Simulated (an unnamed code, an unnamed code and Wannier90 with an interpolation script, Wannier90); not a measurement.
# CaH2O2 (Portlandite): what limits a Wannier interpolation of GW, part 2 of 2

How do the Wannier model and the GW settings move the interpolated bands of CaH2O2 (Portlandite)?

Wannier90 4.0.3; maximally localised Wannier functions from the overlaps of LDA states (plane waves, PAW). Known limits of the many-body steps: not at the basis limit; coarse k mesh.

So far. Step 2 (Wannier model on 12×12×8, by Wannier90): Near the gap the model misses directly solved bands by 1.0 meV r.m.s. and by 11 meV at most in the window tested. This tests the starting bands, not the corrections carried with them. Step 3 (Wannier model on 12×12×8, by the program's own …): Near the gap the model misses directly solved bands by 1.9 meV r.m.s. and by 21 meV at most in the window tested. This tests the starting bands, not the corrections carried with them.

## (4) Wannier model on 6×6×4, by Wannier90

This step: maximally localised Wannier functions from the overlaps of LDA states (plane waves, PAW).

w.win

```
num_iter = 1200
conv_tol = 1.0e-8
conv_window = 5
dis_num_iter = 4000
dis_conv_tol = 1.0e-8
dis_mix_ratio = 0.7
write_hr = true
use_ws_distance = false
num_print_cycles = 50
! dft wannier90 interface
! projections by site (counted from 0) and shell: 0 4S, 1 1S, 2 1S, 3 2P, 4 2P
! states of the run's bands (counted from 1): 1-26
num_bands = 26
num_wann  = 9
dis_win_min = 0.37
dis_win_max = 20.42
dis_froz_min = 0.37
dis_froz_max = 8.38
guiding_centres = true

begin unit_cell_cart
Ang
         3.58900000001019                      0.0                      0.0
       -1.794500000005095        3.108165174191175                      0.0
                      0.0                      0.0                    4.911
end unit_cell_cart

begin atoms_frac
Ca                       0.0                      0.0                      0.0
H         0.3333333333333333       0.6666666666666666             0.5726489655
H         0.6666666666666666       0.3333333333333333             0.4273510345
O         0.3333333333333333       0.6666666666666666             0.7715782124
O         0.6666666666666666       0.3333333333333333             0.2284217876
end atoms_frac

mp_grid = 6 6 4

[... the mesh's points ...]
```

The run is started by

```sh
$ OMP_NUM_THREADS=1 mpirun -n 8 wannier90.x w > wannier90.x.log
```

Numbers of over 12 decimals in the logs are rounded to 6 here.

Log:

```text
[banner, memory and clock lines left out]
TEM
                                    ------

                              Lattice Vectors (Ang)
                    a_1     3.589000   0.000000   0.000000
                    a_2    -1.794500   3.108165   0.000000
                    a_3     0.000000   0.000000   4.911000

                   Unit Cell Volume:      54.78321  (Ang^3)

                        Reciprocal-Space Vectors (Ang^-1)
                    b_1     1.750679   1.010755  -0.000000
                    b_2     0.000000   2.021509   0.000000
                    b_3     0.000000  -0.000000   1.279411

 *----------------------------------------------------------------------------*
 |   Site       Fractional Coordinate          Cartesian Coordinate (Ang)     |
 +----------------------------------------------------------------------------+
 | ca   1   0.00000   0.00000   0.00000   |    0.00000   0.00000   0.00000    |
 | h    1   0.33333   0.66667   0.57265   |    0.00000   2.07211   2.81228    |
 | h    2   0.66667   0.33333   0.42735   |    1.79450   1.03606   2.09872    |
 | o    1   0.33333   0.66667   0.77158   |    0.00000   2.07211   3.78922    |
 | o    2   0.66667   0.33333   0.22842   |    1.79450   1.03606   1.12178    |
 *----------------------------------------------------------------------------*
                                ------------
                                K-POINT GRID
                                ------------

             Grid size =  6 x  6 x  4      Total points =  144

 *---------------------------------- MAIN ------------------------------------*
 |  Number of Wannier Functions               :                 9             |
 |  Number of Objective Wannier Functions     :                 9             |
[...]
Delta: O_D= -0.4109904E-06 O_OD= -0.4858159E-08 O_TOT= -0.4158485E-06 <-- DLTA
 Cycle:   1200
[...]
Sum of centres and spreads (  5.377596, 13.469244, 18.730816 )    12.81781957

   1200    -0.464E-06     0.0005522138       12.8178195665       3.17  <-- CONV
        O_D=      0.0224811 O_OD=      0.3616242 O_TOT=     12.8178196 <-- SPRD
 Delta: O_D=  0.4468113E-06 O_OD= -0.9106045E-06 O_TOT= -0.4637932E-06 <-- DLTA
 Final State
[...]
WF centre and spread    8  (  1.774963,  1.036693,  1.110878 )     0.94876560
  WF centre and spread    9  (  1.787279,  1.038072,  1.109418 )     0.95499071
  Sum of centres and spreads (  5.377596, 13.469244, 18.730816 )    12.81781957

         Spreads (Ang^2)       Omega I      =    12.433714239
        ================       Omega D      =     0.022481093
                               Omega OD     =     0.361624235
    Final Spread (Ang^2)       Omega Total  =    12.817819566

 Writing checkpoint file w.chk... done

 *---------------------------------------------------------------------------*
 |                               PLOTTING                                    |
 *---------------------------------------------------------------------------*

 All done: wannier90 exiting
```

Frozen up to 5.85 eV; above it the model need not follow the bands. The electronic bands at the labelled points (eV, zero at the valence-band top; v1 is the highest filled band, c1 the lowest empty one):

```tsv
point	v4	v3	v2	v1	c1	c2	c3	c4
Γ	-1.18	-1.18	0.00	0.00	3.85	7.64	8.87	9.86
halfway	-1.25	-1.01	-0.93	-0.26	5.23	7.55	8.92	10.10
M	-2.00	-0.88	-0.69	-0.66	7.28	7.51	8.88	10.23
halfway	-1.86	-1.15	-0.95	-0.36	7.40	7.70	8.71	10.35
K	-1.65	-1.27	-1.27	-0.21	7.79	7.88	8.25	10.34
halfway	-1.26	-1.07	-1.03	-0.29	5.57	7.66	9.05	10.18
Γ	-1.18	-1.18	0.00	0.00	3.85	7.64	8.87	9.86
halfway	-1.12	-1.12	-0.09	-0.09	4.49	7.36	9.22	9.94
A	-1.05	-1.05	-0.18	-0.18	5.35	7.10	9.03	10.01
halfway	-0.97	-0.91	-0.76	-0.33	6.00	7.57	9.66	10.15
L	-1.35	-0.99	-0.95	-0.35	7.69	8.36	9.41	10.27
halfway	-1.28	-1.12	-0.85	-0.63	7.90	8.47	9.31	10.03
H	-1.10	-1.10	-1.08	-0.82	8.14	8.78	8.91	10.00
halfway	-1.08	-0.84	-0.71	-0.51	6.30	7.66	9.57	10.43
A	-1.05	-1.05	-0.18	-0.18	5.35	7.10	9.03	10.01
jump to L	-1.35	-0.99	-0.95	-0.35	7.69	8.36	9.41	10.27
halfway	-1.71	-0.90	-0.87	-0.44	7.45	7.97	9.06	10.24
M	-2.00	-0.88	-0.69	-0.66	7.28	7.51	8.88	10.23
jump to H	-1.10	-1.10	-1.08	-0.82	8.14	8.78	8.91	10.00
halfway	-1.46	-1.18	-1.18	-0.42	8.00	8.16	8.57	10.27
K	-1.65	-1.27	-1.27	-0.21	7.79	7.88	8.25	10.34
```

The same for Kohn-Sham, solved directly:

```tsv
point	v4	v3	v2	v1	c1	c2	c3	c4
Γ	-1.18	-1.18	0.00	0.00	3.85	7.56	7.91	7.91
M	-2.00	-0.88	-0.69	-0.66	5.91	7.05	7.35	9.10
K	-1.65	-1.27	-1.27	-0.21	6.60	7.00	7.00	9.06
Γ	-1.18	-1.18	0.00	0.00	3.85	7.56	7.91	7.91
A	-1.05	-1.05	-0.18	-0.18	5.35	7.06	7.74	7.74
L	-1.35	-0.99	-0.95	-0.35	6.75	7.38	8.00	8.68
H	-1.10	-1.10	-1.08	-0.82	7.86	7.86	8.12	8.76
A	-1.05	-1.05	-0.18	-0.18	5.35	7.06	7.74	7.74
L	-1.35	-0.99	-0.95	-0.35	6.75	7.38	8.00	8.68
M	-2.00	-0.88	-0.69	-0.66	5.91	7.05	7.35	9.10
H	-1.10	-1.10	-1.08	-0.82	7.86	7.86	8.12	8.76
K	-1.65	-1.27	-1.27	-0.21	6.60	7.00	7.00	9.06
```

The first set of electronic bands as a text plot (rows in eV, shown from -2.0 to 9.9 only):

```
    9.6 |                            +++ +++    ++++
    9.1 |++++++++      ++++++++++++++       ++++    +++++++++
    8.6 |        +++ ++                    +++++            ++++
    8.1 |           +                   +++ ++++++      ++  +++++
    7.6 |+++++++++++++++++++++++     +++++++     ++++   ++++    +
    7.1 |      ++++   +         +++++             +  +++  ++
    6.6 |              +               +
    6.1 |     +         +             +
    5.7 |    +           +          ++             ++
    5.2 |   +             +      +++                 +++
    4.7 |  +               +    +
    4.2 |++                 +  +
    3.7 |                    ++
    3.2 |
    2.7 |
    2.2 |
    1.7 |
    1.2 |
    0.7 |
    0.2 |*                  ***
   -0.3 |******   ***********  *************       ********   ***
   -0.8 |   *******       **        ******************  ******
   -1.3 |*****    ******************    ************ ****   *****
   -1.8 |     **********                                 ***   **
         Γ      M   K        Γ    A       L   H       A|L  M|H  K
```

The loop ended before it converged.

## (5) G0W0: 6×6×4 mesh, 206 empty bands, screening to 140 eV

G0W0 replaces the xc potential by the self-energy, built once from these orbitals. Only a window of levels is corrected, while the sums run over the empty bands that the input names.

This step: G0W0 on LDA, plane waves, PAW.

input.yaml

```yaml
crystal:
  lattice:
    - [3.589, 0.0, 0.0]
    - [-1.7945, 3.1081651742, 0.0]
    - [0.0, 0.0, 4.911]
  atoms:
    - { symbol: Ca, position: [0.0, 0.0, 0.0] }
    - { symbol: H, position: [0.3333333333, 0.6666666667, 0.5726489655] }
    - { symbol: H, position: [0.6666666667, 0.3333333333, 0.4273510345] }
    - { symbol: O, position: [0.3333333333, 0.6666666667, 0.7715782124] }
    - { symbol: O, position: [0.6666666667, 0.3333333333, 0.2284217876] }
kpoints:
  mp_grid: { grid: [6, 6, 4] }
hamiltonian:
  xc: lda
scf:
  occupations: { method: fixed }
gw:
  n_empty_bands: 206
  ecut_chi: 140.0
  qp_bands: [v4, c1]
  screening: { model: contour_deformation }
```

The run is started by

```sh
$ dft run input.yaml --threads 8 --pin off --max-ram 18432MiB --backend cpu --events-out ev --progress --plain --runs-dir out
```

Log:

```text
[...]
Crystal: 5 atoms, lattice volume = 54.783 Å³
Basis set: ecut = 420 eV, 1055 PW (Γ)
Bands: 17, of which v1, the nominal top of the filled ones, is band 12 counted from 1 (11 counted from 0)
Symmetry: 12 space group operations
[...]
k-points: 24 of 144
[...]
23     9      1.4289   -24.4968     4.3112   -18.7444  0.7627    -0.0479    -0.0123  root
    23    10      1.4289   -24.4968     4.3112   -18.7444  0.7627    -0.0479    -0.0123  root
    23    11      1.4465   -24.8399     4.4688   -18.8980  0.7593    -0.0650    -0.0267  root
    23    12      1.7037   -24.4852     4.3048   -18.6894  0.7655     0.1758     0.2127  root
    23    13     10.3836    -8.4966    -4.8393   -15.8413  0.8144    12.9903    12.8890  root ?
[key lines of the parts left out:]
SCF converged after 7 iterations
Free energy (F): -2918.988266 eV
Fermi energy:    2.526138 eV
```

The job ended after 69 s (8 threads; peak memory 0.89 GiB).

The G0W0 gap on the mesh is 6.485 eV.

## (6) G0W0: 3×3×2 mesh, 206 empty bands, screening to 140 eV

Changes to input.yaml since step 5:

```diff
@@ -12,3 +12,3 @@
 kpoints:
-  mp_grid: { grid: [6, 6, 4] }
+  mp_grid: { grid: [3, 3, 2] }
 hamiltonian:
```

Log:

```text
[...]
Crystal: 5 atoms, lattice volume = 54.783 Å³
Basis set: ecut = 420 eV, 1055 PW (Γ)
Bands: 17, of which v1, the nominal top of the filled ones, is band 12 counted from 1 (11 counted from 0)
Symmetry: 12 space group operations
[...]
k-points: 6 of 18
[...]
5     9      1.4365   -24.5325     4.3628   -18.7411  0.7597    -0.0301     0.0079  root
     5    10      1.4365   -24.5325     4.3628   -18.7411  0.7597    -0.0301     0.0079  root
     5    11      1.4544   -24.8763     4.5194   -18.8951  0.7565    -0.0480    -0.0074  root
     5    12      1.7114   -24.5247     4.3615   -18.6847  0.7624     0.1933     0.2329  root
     5    13     10.3854    -8.4830    -4.9058   -15.8449  0.8099    12.9554    12.8415  root ?
[key lines of the parts left out:]
SCF converged after 6 iterations
Free energy (F): -2918.977576 eV
Fermi energy:    2.535143 eV
```

Run time: 3.3 s. Hardware: 8 threads; peak memory 0.67 GiB.

The G0W0 gap on the mesh is 6.467 eV.

## (7) G0W0: 6×6×4 mesh, 95 empty bands, screening to 84 eV

Changes to input.yaml since step 6:

```diff
@@ -12,3 +12,3 @@
 kpoints:
-  mp_grid: { grid: [3, 3, 2] }
+  mp_grid: { grid: [6, 6, 4] }
 hamiltonian:
@@ -18,4 +18,4 @@
 gw:
-  n_empty_bands: 206
-  ecut_chi: 140.0
+  n_empty_bands: 95
+  ecut_chi: 84
   qp_bands: [v4, c1]
```

Log:

```text
[...]
Crystal: 5 atoms, lattice volume = 54.783 Å³
Basis set: ecut = 420 eV, 1055 PW (Γ)
Bands: 17, of which v1, the nominal top of the filled ones, is band 12 counted from 1 (11 counted from 0)
Symmetry: 12 space group operations
[...]
k-points: 24 of 144
[...]
23     9      1.4289   -24.4968     4.5078   -18.7444  0.7669     0.1584     0.1842  root
    23    10      1.4289   -24.4968     4.5078   -18.7444  0.7669     0.1584     0.1842  root
    23    11      1.4465   -24.8399     4.6582   -18.8980  0.7636     0.1344     0.1628  root
    23    12      1.7037   -24.4852     4.4991   -18.6894  0.7699     0.3798     0.4070  root
    23    13     10.3836    -8.4966    -4.6852   -15.8413  0.8155    13.1632    13.0431  root ?
[key lines of the parts left out:]
SCF converged after 7 iterations
Free energy (F): -2918.988266 eV
Fermi energy:    2.526138 eV
```

Elapsed: 21 s, on 8 threads; peak memory 0.47 GiB; 2.1 min of CPU time.

The G0W0 gap on the mesh is 6.290 eV.

## (8) G0W0: 6×6×4 mesh, 206 empty bands, screening to 140 eV, plasmon pole

Changes to input.yaml since step 7:

```diff
@@ -18,5 +18,5 @@
 gw:
-  n_empty_bands: 95
-  ecut_chi: 84
+  n_empty_bands: 206
+  ecut_chi: 140.0
   qp_bands: [v4, c1]
-  screening: { model: contour_deformation }
+  screening: { model: godby_needs }
```

Log:

```text
[...]
Crystal: 5 atoms, lattice volume = 54.783 Å³
Basis set: ecut = 420 eV, 1055 PW (Γ)
Bands: 17, of which v1, the nominal top of the filled ones, is band 12 counted from 1 (11 counted from 0)
Symmetry: 12 space group operations
[...]
k-points: 24 of 144
[...]
1    11      2.4402   -26.0227     4.3856   -20.3112  0.7893     1.1035     1.1142  root
[...]
23    10      1.4289   -24.4968     4.2950   -18.7444  0.7928    -0.0446    -0.0285  root
    23    11      1.4465   -24.8399     4.4506   -18.8980  0.7905    -0.0650    -0.0449  root
    23    12      1.7037   -24.4852     4.2947   -18.6894  0.7929     0.1884     0.2026  root
    23    13     10.3836    -8.4966    -4.6720   -15.8413  0.8381    13.1002    13.0563  root
[key lines of the parts left out:]
SCF converged after 7 iterations
Free energy (F): -2918.988266 eV
Fermi energy:    2.526138 eV
```

Elapsed: 1.7 min, on 8 threads; peak memory 1.1 GiB.

The G0W0 gap on the mesh is 6.474 eV.

## (9) Interpolated results

Times are wall times on 8 threads of Arm Neoverse V2, shared host, good to a factor of about two.

```tsv
GW mesh	empty bands	cutoff (eV)	frequency	gap on mesh (eV)	gap over zone (eV)	direct gap (eV)	valence width (eV)	GW time
6×6×4	206	140	contour deformation	6.485	6.485	6.485	2.197	69 s
3×3×2	206	140	contour deformation	6.467	6.473	6.473	2.152	3.3 s
6×6×4	95	84	contour deformation	6.290	6.290	6.290	2.272	21 s
6×6×4	206	140	plasmon pole	6.474	6.474	6.474	2.324	1.7 min
```

## (10) Results

```json
{
 "6×6×4 mesh, 206 empty bands, screening to 140 eV": "6.49 eV",
 "3×3×2 mesh, 206 empty bands, screening to 140 eV": "6.47 eV",
 "6×6×4 mesh, 95 empty bands, screening to 84 eV": "6.29 eV",
 "6×6×4 mesh, 206 empty bands, screening to 140 eV, plasmon pole": "6.47 eV"
}
```

**Reading.** The largest change, −0.20 eV in the gap over the zone, comes with 6×6×4 mesh, 95 empty bands, screening to 84 eV. The first run is a reference, not a converged one, and where a row moves several settings no single cause can be named. Rows on another GW mesh add that mesh's corrections to the bands of the one model. The program's own minimiser (12×12×8): the miss near the gap goes from 1 (the model on 12×12×8) to 2 meV and the total spread from 19.2 to 13.5 Å². Coarser Wannier mesh (6×6×4): the miss near the gap goes from 1 (the model on 12×12×8) to 4 meV and the total spread from 19.2 to 12.8 Å². With 3×3×2 mesh, 206 empty bands, screening to 140 eV the gap over the zone moves by −0.01 eV and that on the mesh by −0.02 eV. With 6×6×4 mesh, 95 empty bands, screening to 84 eV the gap over the zone moves by −0.20 eV and that on the mesh by −0.19 eV. With 6×6×4 mesh, 206 empty bands, screening to 140 eV, plasmon pole the gap over the zone moves by −0.01 eV and that on the mesh by −0.01 eV. Gaps over the zone and on the mesh differ where an edge lies off the mesh, or where a GW run starts from another density: the starting gap over the zone is 3.854 eV, on the GW meshes it is 3.854 eV and 3.848 eV.

[Paths, hosts, dates, memory and timing lines, banners, echoed tables and standing remarks are left out of the program output.]

[Logs are printed without paths, hosts, clocks, repeated set-up lines and the standing remarks that a program may print on its own settings, such as how far it seeks lower states.]

[Runs of the session that timed out or met a known fault of the program may be left out.]

[Hosts, paths, dates, database ids (printed as entryN), source tags and the programs' standing remarks are cut or masked in the printed files.]
